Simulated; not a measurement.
# MoP (P-6m2): phonons up a ladder of methods, part 2 of 3

Wanted: the same phonon run on MoP (P-6m2) at several levels of theory.

DFT PBEsol, scalar-relativistic, plane waves, PAW (the session's first sound run).

So far. Step 3 (Tight relaxation): The forces vanish by symmetry and the pressure is -0.003 GPa, within the tolerances set. The cell now holds 14.13 Å³/atom.

## (4) Phonons at this level, level PBEsol, PAW

Phonons at the base level, against which the other rungs are read.

File input.yaml:

```yaml
crystal:
  lattice:
    - [3.2063548043, 0.0, 0.0]
    - [-1.6031774021, 2.7767847141, 0.0]
    - [0.0, 0.0, 3.1735656132]
  atoms:
    - { symbol: Mo, position: [0.0, 0.0, 0.0] }
    - { symbol: P, position: [0.3333333333, 0.6666666667, 0.5] }
kpoints:
  mp_grid: { grid: [15, 15, 16] }
hamiltonian:
  xc: pbesol
scf:
  occupations: { method: methfessel_paxton, width: 0.2 }
output:
  eigenvalues: true
phonons:
  method: dfpt
```

Started as:

```console
$ dft run input.yaml --threads 4 --pin off --max-ram 14336MiB --backend cpu --events-out ev --progress --plain --runs-dir out
```

Numbers of over 12 decimals in the logs are rounded to 6 here.

The program printed:

```text
zone centre: on kpoints.mp_grid the ground state, and the responses unless they are solved on pairs of k-points, stand on 576 of the mesh's 3600 k-points, reduced under 4 symmetry operations, with k and −k counted as one. Each operation leaves every solved displacement unchanged or reverses it
[...]
Crystal: 2 atoms, lattice volume = 28.255 Å³
Basis set: ecut = 420 eV, 551 PW (Γ), exchange–correlation on 48×48×48 points (8 copies of the dense FFT grid, shifted against one another)
Bands: 14, of which v1, the nominal top of the filled ones, is band 10 counted from 1 (9 counted from 0)
Symmetry: 12 space group operations
k-points: 576 of 3600 (irreducible under 4 space group operations, time reversal used)
[...]
SCF iter   1: F=—  HF=-5639.036920 eV  |F-HF|=—  |Δ(HF+E_count)|=         —  Δρ=7.55e-3  dr2=6.98e-3  ethr=1.77e-3  ⟨swp⟩=5.0  Hψ=46271  notcnv=0
[...]
SCF iter   7: F=-5639.036543 eV  HF=-5639.036543 eV  |F-HF|=3.64e-12  |Δ(HF+E_count)|=  3.00e-11  S|Δr|=    0.00e0  Δρ=1.70e-7  dr2=5.30e-12  ethr=1.00e-12  ⟨swp⟩=6.7  Hψ=35857  notcnv=0
SCF 1 converged in 7 iterations: F = -5639.036543 eV  dr2 = 5.30e-12
[...]
DFPT response loops at Γ: preconditioner auto → Kerker (q_TF=auto, 2.554 Å⁻¹) (partly filled bands, converged f_vac=0.000); β = 1.00, the filter's whole step (`scf.mixing.beta` (0.50) is not read by the response loops under this deck's `scf.mixing.preconditioner`; to damp them name `kerker` or `kerker_dos`, under which they read `scf.mixing.beta`, and type it under 1.00, their step now; both keys bind the ground state too); Broyden in place of MSR1
SCF converged after 7 iterations
[...]
Free energy (F): -5639.036543 eV
[...]
Internal energy: -5639.035932 eV  (E = F + TS)
E sigma→0 (E₀):  -5639.036390 eV
Entropy (-TS):   -0.000612 eV (-0.306 meV/atom)
Fermi energy:    17.467040 eV
[...]
--- Band table (eV; the first three rows and the last of 576) ---
  k-point 0: bands = [... 6 lower, 14.1188, 14.1188, 16.8071, 17.7708, 17.7708, 21.7003, 21.7003, 23.0247]
  k-point 1: bands = [... 6 lower, 14.1495, 14.1495, 16.7660, 17.5960, 17.5960, 21.8476, 21.8476, 23.0776]
  k-point 2: bands = [... 6 lower, 14.2383, 14.2383, 16.7263, 17.1768, 17.1768, 22.1056, 22.1056, 23.2282]
  k-point 575: bands = [... 6 lower, 11.4218, 14.0043, 15.4629, 19.1314, 19.4001, 20.5106, 23.5514, 23.6308]
--- Phonons (Γ-DFPT): 4 representative perturbations + reference, on 576 of 3600 k-points (Σ response iterations 12) ---
  k mesh reduced under 4 symmetry operations, with k and −k counted as one. Each operation leaves every solved displacement unchanged or reverses it
  ASR residual: 2.263e-4 → 0.000e0 eV/Å²; symmetrization residual: 4.052e-6 eV/Å²
  ASR residual per site (eV/Å²): 2.26e-4 3.71e-5
  Γ frequencies (cm⁻¹): 0.00 0.00 0.00 410.15 410.15 411.32
  non-analytic LO–TO correction: not included (Born effective charges unavailable; polar crystals: no LO–TO splitting at Γ)
```

Elapsed: 24 s, on 4 threads of Arm Neoverse V1, shared host; peak memory 0.89 GiB.

In the SCF lines HF is the Harris–Foulkes energy and dr2 the Hartree energy of the density residual, in eV; the loop may stop once dr2 is under the threshold and the program's other checks hold. Hψ counts applications of the Hamiltonian.

This step gave:

```yaml
sum_rule_residual_before_enforcement: 2.26e-4 eV/Å²
point_group: -6m2
highest_optical_mode_at_the_zone_centre_no_lo_to_term: 411.3 cm⁻¹
lowest_optical_zone_centre_mode: 410.1 cm⁻¹
```

Patterns of degenerate modes are one choice out of their space. The modes at Γ (shares of kinetic energy by element, %):

```csv
mode,frequency (cm⁻¹),symmetry,Mo %,P %
1,0.0,acoustic,76,24
2,0.0,acoustic,76,24
3,0.0,acoustic,76,24
4,410.1,E',24,76
5,410.1,E',24,76
6,411.3,A2'',24,76
```

Displacements in mode 5 (410.1 cm⁻¹), the largest set to 1:
```
Mo1 -0.32  0.31  0.00
P2   1.00 -0.95  0.00
```

Displacements in mode 6 (411.3 cm⁻¹), the largest set to 1:
```
Mo1  0.00  0.00 -0.32
P2   0.00  0.00  1.00
```

Acoustic zeros apart, the lowest mode solved is real, 410 cm⁻¹.

## (5) Relaxation at the next level, level LDA, PAW

LDA is the simplest rung. It overbinds, so a smaller cell is to be expected. The cell is relaxed at this level first, starting from the base cell; the level goes from PBEsol, PAW to LDA, PAW.

This step: DFT LDA, scalar-relativistic, plane waves, PAW.

input.yaml, the sections that differ from step 4:

```yaml
hamiltonian:
  xc: lda
output:
  forces: true
  stress: true
  eigenvalues: true
relax:
  adjacent_minimum: "off"
  f_tol: 0.001
  max_steps: 60
  cell: { stress_tol: 0.01 }
# crystal, kpoints, scf: as in step 4
# phonons: removed
```

The program printed:

```text
[...]
Crystal: 2 atoms, lattice volume = 28.255 Å³
Basis set: ecut = 420 eV, 551 PW (Γ)
Bands: 14, of which v1, the nominal top of the filled ones, is band 10 counted from 1 (9 counted from 0)
Symmetry: 12 space group operations
[...]
k-points: 243 of 3600 (time reversal used)
[...]
k-point 242: bands = [... 6 lower, 11.8466, 14.4294, 16.2547, 19.2352, 21.1652, 21.9787, 22.0567, 22.7694]
--- Relaxed structure (4 steps of the walk, 4 accepted, 1 SCFs on fresh bases) ---
[...]
cell:  # Å, volume = 27.8378 Å³
    - [3.191093, -2.8729989039979704e-11, 0.0]
    - [-1.595546, 2.763567, 0.0]
    - [0.0, 0.0, 3.156645]
  atoms:
    - { symbol: Mo, position: [0, -3.700743415524894e-17, 0.0] }
    - { symbol: P, position: [0.333333, 0.666667, 0.5] }
[key lines of the parts left out:]
SCF converged after 5 iterations
Free energy (F): -5570.384850 eV
Fermi energy:    17.628288 eV
P = ⅓ Tr σ = -0.0064 GPa (-0.064 kbar)
```

It took 12 s on 4 threads; peak memory 0.44 GiB.

The steps of the relaxation:

```csv
step,energy less that of the first step (eV),largest force component (eV/Å),pressure (GPa),volume (Å³)
1,0.0000,0.0000,-3.65,28.26
2,-0.0046,0.0000,0.95,27.72
3,-0.0049,0.0000,0.01,27.84
4,-0.0050,0.0000,0.00,27.84
5*,-0.0049,0.0000,-0.01,27.84
```

Relaxation steps marked * repeat the geometry before them on a plane-wave basis chosen anew for their cell, so energy and pressure can jump there.

The run keeps the 12 symmetry operations that it works with, so distortions that break them were not tested.

```csv
"conventional cell, symmetrised",before,after,change
a (Å),3.206,3.191,-0.5 %
b (Å),3.206,3.191,-0.5 %
c (Å),3.174,3.157,-0.5 %
volume (Å³/atom),14.13,13.92,-1.5 %
```

The relaxed structure:

```
Mo P
1.0
     3.19109    0.00000    0.00000
    -1.59555    2.76357    0.00000
     0.00000    0.00000    3.15664
Mo P
1 1
Direct
  0.00000 0.00000 0.00000
  0.33333 0.66667 0.50000
```

This step gave:

| Quantity | Value |
| --- | --- |
| pressure | -0.006374 GPa |
| volume per atom | 13.92 Å³ |

The volume is 13.92 Å³/atom, -1.5 % against the base level.

The cell shrank by 1.5 % in volume.

## (6) Phonons at this level, level LDA, PAW

Phonons at this level's own cell.

input.yaml, the sections that differ from step 5:

```yaml
crystal:
  lattice:
    - [3.1910927298, 0.0, 0.0]
    - [-1.5955463649, 2.7635673699, 0.0]
    - [0.0, 0.0, 3.1566448602]
  atoms:
    - { symbol: Mo, position: [0.0, 0.0, 0.0] }
    - { symbol: P, position: [0.3333333333, 0.6666666667, 0.5] }
output:
  eigenvalues: true
phonons:
  method: dfpt
# kpoints, hamiltonian, scf: as in step 5
# relax: removed
```

The program printed:

```text
[...]
Crystal: 2 atoms, lattice volume = 27.838 Å³
Basis set: ecut = 420 eV, 551 PW (Γ), exchange–correlation on 48×48×48 points (8 copies of the dense FFT grid, shifted against one another)
Bands: 14, of which v1, the nominal top of the filled ones, is band 10 counted from 1 (9 counted from 0)
Symmetry: 12 space group operations
k-points: 576 of 3600 (irreducible under 4 space group operations, time reversal used)
[...]
k-point 2: bands = [... 6 lower, 14.3502, 14.3502, 16.9035, 17.3341, 17.3341, 22.3269, 22.3269, 23.4488]
  k-point 575: bands = [... 6 lower, 11.5412, 14.1730, 15.5985, 19.3215, 19.5978, 20.7372, 23.7861, 23.9077]
[...]
ASR residual: 1.342e-4 → 0.000e0 eV/Å²; symmetrization residual: 2.736e-6 eV/Å²
  ASR residual per site (eV/Å²): 1.34e-4 2.68e-5
  Γ frequencies (cm⁻¹): 0.00 0.00 0.00 414.92 414.92 415.90
[...]
[key lines of the parts left out:]
SCF converged after 8 iterations
Free energy (F): -5570.384850 eV
Fermi energy:    17.628289 eV
```

Elapsed: 25 s, on 4 threads; peak memory 0.88 GiB.

The highest optical mode at the zone centre (no LO-TO term) is 415.9 cm⁻¹, +4.6 cm⁻¹ against the base run, at a volume -1.5 % from the base. Acoustic zeros apart, the lowest mode solved is real, 415 cm⁻¹.

## (7) Relaxation at the next level, level PBE, PAW

PBE is the common GGA; it tends to give cells a little large. The cell is relaxed at this level first, starting from the base cell; the level goes from PBEsol, PAW to PBE, PAW.

This step: DFT PBE, scalar-relativistic, plane waves, PAW.

File input.yaml:

```yaml
crystal:
  lattice:
    - [3.2063548043, 0.0, 0.0]
    - [-1.6031774021, 2.7767847141, 0.0]
    - [0.0, 0.0, 3.1735656132]
  atoms:
    - { symbol: Mo, position: [0.0, 0.0, 0.0] }
    - { symbol: P, position: [0.3333333333, 0.6666666667, 0.5] }
kpoints:
  mp_grid: { grid: [15, 15, 16] }
hamiltonian:
  xc: pbe
scf:
  occupations: { method: methfessel_paxton, width: 0.2 }
output:
  forces: true
  stress: true
  eigenvalues: true
relax:
  adjacent_minimum: "off"
  f_tol: 0.001
  max_steps: 60
  cell: { stress_tol: 0.01 }
```

The program printed:

```text
[...]
Crystal: 2 atoms, lattice volume = 28.255 Å³
Basis set: ecut = 420 eV, 551 PW (Γ), exchange–correlation on 48×48×48 points (8 copies of the dense FFT grid, shifted against one another)
Bands: 14, of which v1, the nominal top of the filled ones, is band 10 counted from 1 (9 counted from 0)
Symmetry: 12 space group operations
[...]
k-points: 243 of 3600 (time reversal used)
[...]
k-point 242: bands = [... 6 lower, 11.3436, 13.7933, 15.7252, 18.5348, 20.2128, 21.1335, 21.2496, 21.8918]
--- Relaxed structure (5 steps of the walk, 5 accepted, 1 SCFs on fresh bases) ---
[...]
cell:  # Å, volume = 29.0614 Å³
    - [3.240685, -2.917647567480062e-11, 0.0]
    - [-1.620342, 2.806515, 0.0]
    - [0.0, 0.0, 3.195306]
  atoms:
    - { symbol: Mo, position: [0, -3.700743415524894e-17, 0.0] }
    - { symbol: P, position: [0.333333, 0.666667, 0.500000] }
[key lines of the parts left out:]
SCF converged after 5 iterations
Free energy (F): -5713.066790 eV
Fermi energy:    16.990376 eV
P = ⅓ Tr σ = 0.0034 GPa (0.034 kbar)
```

Elapsed: 15 s, on 4 threads; peak memory 0.45 GiB.

The steps of the relaxation:

```csv
step,energy less that of the first step (eV),largest force component (eV/Å),pressure (GPa),volume (Å³)
1,0.0000,0.0000,6.53,28.26
2,-0.0132,0.0000,-1.39,29.30
3,-0.0156,0.0000,-0.23,29.08
4,-0.0157,0.0000,-0.02,29.06
5,-0.0157,0.0000,0.00,29.06
6*,-0.0159,0.0000,0.00,29.06
```

Relaxation steps marked * repeat the geometry before them on a plane-wave basis chosen anew for their cell, so energy and pressure can jump there.

Forces are held to the 12 operations that the run works with; a distortion that breaks them can't arise in this run.

```csv
"conventional cell, symmetrised",before,after,change
a (Å),3.206,3.241,+1.1 %
b (Å),3.206,3.241,+1.1 %
c (Å),3.174,3.195,+0.7 %
volume (Å³/atom),14.13,14.53,+2.9 %
```

The relaxed structure:

```cif
data_structure
_symmetry_space_group_name_H-M 'P 1'
_symmetry_Int_Tables_number 1
_cell_length_a 3.2407
_cell_length_b 3.2407
_cell_length_c 3.1953
_cell_angle_alpha 90.000
_cell_angle_beta 90.000
_cell_angle_gamma 120.000
_cell_volume 29.06
loop_
_atom_site_label
_atom_site_type_symbol
_atom_site_fract_x
_atom_site_fract_y
_atom_site_fract_z
_atom_site_occupancy
Mo1 Mo 0.00000 0.00000 0.00000 1
P2 P 0.33333 0.66667 0.50000 1
```

The volume is 14.53 Å³/atom, +2.9 % against the base level.

## (8) Phonons at this level, level PBE, PAW

Phonons at this level's own cell.

input.yaml, the sections that differ from step 7:

```yaml
crystal:
  lattice:
    - [3.2406845818, 0.0, 0.0]
    - [-1.6203422909, 2.8065151735, 0.0]
    - [0.0, 0.0, 3.1953055021]
  atoms:
    - { symbol: Mo, position: [0.0, 0.0, 0.0] }
    - { symbol: P, position: [0.3333333333, 0.6666666667, 0.5] }
output:
  eigenvalues: true
phonons:
  method: dfpt
# kpoints, hamiltonian, scf: as in step 7
# relax: removed
```

The program printed:

```text
[...]
Crystal: 2 atoms, lattice volume = 29.061 Å³
Basis set: ecut = 420 eV, 575 PW (Γ), exchange–correlation on 48×48×48 points (8 copies of the dense FFT grid, shifted against one another)
Bands: 14, of which v1, the nominal top of the filled ones, is band 10 counted from 1 (9 counted from 0)
Symmetry: 12 space group operations
k-points: 576 of 3600 (irreducible under 4 space group operations, time reversal used)
[...]
k-point 2: bands = [... 6 lower, 13.8383, 13.8383, 16.2683, 16.7096, 16.7096, 21.4538, 21.4538, 22.6989]
  k-point 575: bands = [... 6 lower, 11.1199, 13.5750, 15.0991, 18.5767, 18.8819, 19.8841, 22.9448, 22.9566]
[...]
ASR residual: 2.016e-5 → 0.000e0 eV/Å²; symmetrization residual: 4.379e-6 eV/Å²
  ASR residual per site (eV/Å²): 1.98e-5 2.02e-5
  Γ frequencies (cm⁻¹): 0.00 0.00 0.00 393.08 397.03 397.03
[...]
[key lines of the parts left out:]
SCF converged after 8 iterations
Free energy (F): -5713.066790 eV
Fermi energy:    16.990376 eV
```

Elapsed: 25 s, on 4 threads; peak memory 0.91 GiB; 95 s of CPU time.

The highest optical mode at the zone centre (no LO-TO term) is 397.0 cm⁻¹, -14.3 cm⁻¹ against the base run, at a volume +2.9 % from the base. Acoustic zeros apart, the lowest mode solved is real, 393 cm⁻¹.

(Continued in part 3 of 3.)

[Logs are printed without paths, hosts, clocks, repeated set-up lines and the standing remarks that a program may print on its own settings, such as how far it seeks lower states.]

[Hosts, paths, dates, database ids (printed as entryN), source tags and the programs' standing remarks are cut or masked in the printed files.]
